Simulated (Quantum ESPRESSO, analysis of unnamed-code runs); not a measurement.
Computed results, one entry a study.

## Vibrations at H_O in SiO2 (P3_121) from displaced atoms (Quantum ESPRESSO)

The cell holds 72 atoms: 24 Si, 47 O and 1 H. Its edges and angles: a = 10.046 Å, b = 10.046 Å, c = 11.020 Å, α = 90.0°, β = 90.0°, γ = 120.0°. It derives from SiO2. Nearest the centre at fractional (0.293, 0.421, 0.564): H14 at 0.20 Å, Si30 at 1.70 Å, Si10 at 1.73 Å, O34 at 2.44 Å, O4 at 2.56 Å, O9 at 2.57 Å, O35 at 2.61 Å, O15 at 2.62 Å. The cell carries charge +1.

```
method               : Quantum ESPRESSO plane-wave DFT, PBE, GBRV 1.5 PBE potentials; relaxation of all atoms of a defect supercell at fixed charge in a uniform background (and 2 further levels or steps)
program              : Quantum ESPRESSO 7.5 and analysis of the unnamed code runs 0.2.0
settings of one run  : cutoff 612.256 eV, 197 bands, valence O: 6.0, Si: 4.0, H: 1.0 e, potential kinds O: us, Si: us, H: us
cost                 : 49 runs, 51 min in all on 4 MPI ranks of Arm Neoverse V2, shared host (the runs of this entry)
notes                : The cell carries charge +1 in a uniform background. The program’s warnings: negative rho. Limits: harmonic modes at zero temperature, one cell at the zone centre, and PBE’s own bond lengths, which move frequencies by a few per cent; hydrogen in a bridge or a short hydrogen bond is strongly anharmonic, and modes on the outer displaced atoms depend on the cut.
atoms displaced      : 8
highest modes        : 1717, 1135, 1130, 1104 cm⁻¹
highest mode lies on : H14, share 0.97
```

The highest mode lies at 1717 cm⁻¹, with a share of 0.97 on H14. In the relaxed cell the nearest neighbours of H14 are Si10 at 1.66 Å, Si30 at 1.69 Å and O16 at 2.53 Å.

[Logs are printed without paths, hosts, clocks, repeated set-up lines and the standing remarks that a program may print on its own settings, such as how far it seeks lower states.]

[Hosts, paths, dates, database ids (printed as entryN), source tags and the programs' standing remarks are cut or masked in the printed files.]
